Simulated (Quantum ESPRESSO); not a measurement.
# KFeF3: parallel and opposed starts

Does KFeF3 prefer parallel or opposed moments?

Program: Quantum ESPRESSO 7.5. Level of theory: PBEsol with U = 4.5 eV on Fe d (ortho-atomic projectors); plane waves with GBRV 1.5 PBEsol potentials, no spin-orbit coupling. Results are calculated unless marked as measured.

Report form: the programs' logs are mostly left out.

## 1. Starting point

It takes space group Pm-3m (No. 221, cubic). The conventional cell has a = 4.120 Å, b = 4.120 Å, c = 4.120 Å, α = 90.00°, β = 90.00°, γ = 90.00°. Nearest to K lie 12 F at 2.91 Å. Nearest to Fe lie 6 F at 2.06 Å. Nearest to F lie 2 Fe at 2.06 Å and 4 K at 2.91 Å. Farther neighbours and most contacts between anions are not listed.

The cell comes from the Crystallography Open Database.

## 2. Run 1, typed as ferro +

The signs are those of the starting moments on the seeded atoms, the atoms that are given a moment.

pw.in reads:

```
&CONTROL
  calculation = 'scf'
  prefix = 'pwscf'
  outdir = './tmp'
  pseudo_dir = './pseudo'
  disk_io = 'nowf'
/
&SYSTEM
  ibrav = 0
  celldm(1) = 8
  nat = 5
  ntyp = 3
  ecutwfc = 40
  ecutrho = 280
  nbnd = 34
  occupations = 'smearing'
  smearing = 'fd'
  degauss = 0.00367493
  nspin = 2
  starting_magnetization(1) = 0
  starting_magnetization(2) = 0.25
  starting_magnetization(3) = 0
/
&ELECTRONS
  conv_thr = 1d-08
  electron_maxstep = 150
  mixing_beta = 0.3
/
ATOMIC_SPECIES
K      39.0983 k_pbesol_v1.4.uspp.F.UPF
Fe     55.8450 fe_pbesol_v1.5.uspp.F.UPF
F      18.9984 f_pbesol_v1.4.uspp.F.UPF
CELL_PARAMETERS alat
   0.9731617110292    0.0000000000000    0.0000000000000
   0.0000000000000    0.9731617110292    0.0000000000000
   0.0000000000000    0.0000000000000    0.9731617110292
ATOMIC_POSITIONS crystal
K       0.5000000000    0.5000000000    0.5000000000
Fe      0.0000000000    0.0000000000    0.0000000000
F       0.5000000000    0.0000000000    0.0000000000
F       0.0000000000    0.5000000000    0.0000000000
F       0.0000000000    0.0000000000    0.5000000000
K_POINTS automatic
6 6 6 0 0 0
HUBBARD {ortho-atomic}
U Fe-3d 4.5000
```

Launch:

```console
$ OMP_NUM_THREADS=1 mpirun -n 4 pw.x -nk 4 -in pw.in > pw.out
```

Run time: 13 s. Hardware: 4 MPI ranks of Intel Xeon Platinum 8488C (Sapphire Rapids), shared host; peak memory 0.48 GiB.

Spin moment in the atom's sphere by atom:

```csv
atom,spin moment in the atom's sphere (μB)
K1,0.00
Fe2,3.49
F3,0.07
F4,0.07
F5,0.07
```

Numbers from this step:

- smearing term TS: 0.03443 eV
- magnetization: 4 μB
- absolute magnetization: 4.033 μB
- final state: ferromagnetic

## 3. Start 2: antiferro q=(1/2,1/2,1/2) +−

This order needs a doubled cell of 10 atoms. The wavevector q is in fractions of the reciprocal vectors of the crystal's primitive cell, as the cells of these inputs are built from it; moments change sign between cells as cos(2π q·R).

pw.in reads:

```
&CONTROL
  calculation = 'scf'
  prefix = 'pwscf'
  outdir = './tmp'
  pseudo_dir = './pseudo'
  disk_io = 'nowf'
/
&SYSTEM
  ibrav = 0
  celldm(1) = 8
  nat = 10
  ntyp = 4
  ecutwfc = 40
  ecutrho = 280
  nbnd = 60
  occupations = 'smearing'
  smearing = 'fd'
  degauss = 0.00367493
  nspin = 2
  starting_magnetization(1) = 0
  starting_magnetization(2) = 0.25
  starting_magnetization(3) = -0.25
  starting_magnetization(4) = 0
/
&ELECTRONS
  conv_thr = 2d-08
  electron_maxstep = 150
  mixing_beta = 0.3
/
ATOMIC_SPECIES
K      39.0983 k_pbesol_v1.4.uspp.F.UPF
Fe1    55.8450 fe_pbesol_v1.5.uspp.F.UPF
Fe2    55.8450 fe_pbesol_v1.5.uspp.F.UPF
F      18.9984 f_pbesol_v1.4.uspp.F.UPF
CELL_PARAMETERS alat
   1.9463234220583    0.0000000000000    0.0000000000000
   0.9731617110292    0.9731617110292    0.0000000000000
   0.9731617110292    0.0000000000000    0.9731617110292
ATOMIC_POSITIONS crystal
K       0.7500000000    0.5000000000    0.5000000000
K       0.2500000000    0.5000000000    0.5000000000
Fe1     0.0000000000    0.0000000000    0.0000000000
Fe2     0.5000000000    0.0000000000    0.0000000000
F       0.2500000000    0.0000000000    0.0000000000
F       0.7500000000    0.0000000000    0.0000000000
F       0.7500000000    0.5000000000    0.0000000000
F       0.2500000000    0.5000000000    0.0000000000
F       0.7500000000    0.0000000000    0.5000000000
F       0.2500000000    0.0000000000    0.5000000000
K_POINTS automatic
3 6 6 0 0 0
HUBBARD {ortho-atomic}
U Fe1-3d 4.5000
U Fe2-3d 4.5000
```

Wall time 67 s (4 MPI ranks); peak memory 0.87 GiB; 4.4 min of CPU time.

Spin moment in the atom's sphere by atom:

```csv
atom,spin moment in the atom's sphere (μB)
K1,0.00
K2,0.00
Fe3,3.46
Fe4,-3.46
F5,0.00
F6,0.00
F7,0.00
F8,0.00
F9,0.00
F10,0.00
```

Numbers from this step:

```yaml
smearing_term_ts: 0.1879 eV
magnetization: 0 μB
absolute_magnetization: 7.688 μB
final_state: antiferromagnetic
```

## 4. Run 3, typed as antiferro q=(0,1/2,1/2) +−

This order needs a doubled cell of 10 atoms.

pw.in reads:

```
&CONTROL
  calculation = 'scf'
  prefix = 'pwscf'
  outdir = './tmp'
  pseudo_dir = './pseudo'
  disk_io = 'nowf'
/
&SYSTEM
  ibrav = 0
  celldm(1) = 8
  nat = 10
  ntyp = 4
  ecutwfc = 40
  ecutrho = 280
  nbnd = 60
  occupations = 'smearing'
  smearing = 'fd'
  degauss = 0.00367493
  nspin = 2
  starting_magnetization(1) = 0
  starting_magnetization(2) = 0.25
  starting_magnetization(3) = -0.25
  starting_magnetization(4) = 0
/
&ELECTRONS
  conv_thr = 2d-08
  electron_maxstep = 150
  mixing_beta = 0.3
/
ATOMIC_SPECIES
K      39.0983 k_pbesol_v1.4.uspp.F.UPF
Fe1    55.8450 fe_pbesol_v1.5.uspp.F.UPF
Fe2    55.8450 fe_pbesol_v1.5.uspp.F.UPF
F      18.9984 f_pbesol_v1.4.uspp.F.UPF
CELL_PARAMETERS alat
   0.9731617110292    0.0000000000000    0.0000000000000
   0.0000000000000    1.9463234220583    0.0000000000000
   0.0000000000000    0.9731617110292    0.9731617110292
ATOMIC_POSITIONS crystal
K       0.5000000000    0.0000000000    0.5000000000
K       0.5000000000    0.5000000000    0.5000000000
Fe1     0.0000000000    0.0000000000    0.0000000000
Fe2     0.0000000000    0.5000000000    0.0000000000
F       0.5000000000    0.0000000000    0.0000000000
F       0.5000000000    0.5000000000    0.0000000000
F       0.0000000000    0.2500000000    0.0000000000
F       0.0000000000    0.7500000000    0.0000000000
F       0.0000000000    0.7500000000    0.5000000000
F       0.0000000000    0.2500000000    0.5000000000
K_POINTS automatic
6 3 6 0 0 0
HUBBARD {ortho-atomic}
U Fe1-3d 4.5000
U Fe2-3d 4.5000
```

Run time: 81 s. Hardware: 4 MPI ranks; peak memory 0.91 GiB; 5.4 min of CPU time.

Spin moment in the atom's sphere by atom:

```csv
atom,spin moment in the atom's sphere (μB)
K1,0.00
K2,0.00
Fe3,3.47
Fe4,-3.47
F5,0.07
F6,-0.07
F7,0.00
F8,0.00
F9,0.00
F10,0.00
```

Numbers from this step:

| Property | Result |
| --- | --- |
| smearing term TS | 0.05120 eV |
| magnetization | 0 μB |
| absolute magnetization | 7.816 μB |
| final state | antiferromagnetic |

## 5. Energies of the orders

An order is kept where moments of 0.15 μB or more survive with the typed signs; meshes match where a doubled cell samples the same k points as the first cell.

Orders:

```csv
start,final state,typed order kept,energy over the lowest (meV a seeded atom),largest site moment (μB),net moment (μB a cell of the first run),mesh matched,CPU time (s)
ferro +,ferromagnetic,yes,288.7,3.494,4,yes,50.33
"antiferro q=(1/2,1/2,1/2) +-",antiferromagnetic,yes,397.7,3.462,0,yes,265.6
"antiferro q=(0,1/2,1/2) +-",antiferromagnetic,yes,0,3.468,0,yes,323.7
```

## 6. Fillings of the first corrected shells

```csv
start,type,spin,occupation numbers
ferro +,Fe,up,0.993 0.993 0.993 0.995 0.995
ferro +,Fe,down,0.066 0.066 0.348 0.348 0.348
"antiferro q=(1/2,1/2,1/2) +-",Fe1,up,0.992 0.992 0.992 0.993 0.993
"antiferro q=(1/2,1/2,1/2) +-",Fe1,down,0.074 0.074 0.345 0.345 0.345
"antiferro q=(1/2,1/2,1/2) +-",Fe2,up,0.074 0.074 0.345 0.345 0.345
"antiferro q=(1/2,1/2,1/2) +-",Fe2,down,0.992 0.992 0.992 0.993 0.993
"antiferro q=(0,1/2,1/2) +-",Fe1,up,0.992 0.992 0.993 0.994 0.994
"antiferro q=(0,1/2,1/2) +-",Fe1,down,0.023 0.066 0.077 0.509 0.509
"antiferro q=(0,1/2,1/2) +-",Fe2,up,0.023 0.066 0.077 0.509 0.509
"antiferro q=(0,1/2,1/2) +-",Fe2,down,0.992 0.992 0.993 0.994 0.994
```

## 7. Summary of results

```yaml
moments_largest_by_run: 3.49, 3.46, 3.47 μB
spread_of_the_energies_of_the_runs_with_moments: 398 meV a seeded atom
```

Under a U these runs seem to end in unlike orbital states: the fillings of their corrected shells differ, or their energies lie too far apart for exchange alone. The differences are then no exchange energies, and the ranking says little of the magnetic order. Seeding all runs from one set of occupation matrices is the usual remedy. The smearing term is large for its width, so states at the Fermi level are partly filled: at this level the cell is a metal or has a gap of a few widths at most. Degenerate orbitals of a corrected shell are partly filled. Whether a state of lower symmetry lies under this one was not tested; under a U it often does.

[Logs and program files are shortened in this print: banners, set-up blocks, solver, clock and traceback lines can be left out without a mark of their own.]

[Logs are printed without paths, hosts, clocks, repeated set-up lines and the standing remarks that a program may print on its own settings, such as how far it seeks lower states.]

[Hosts, paths, dates, database ids (printed as entryN), source tags and the programs' standing remarks are cut or masked in the printed files.]

[Where a cell is said to come from a database of computed structures, the database is the Materials Project.]
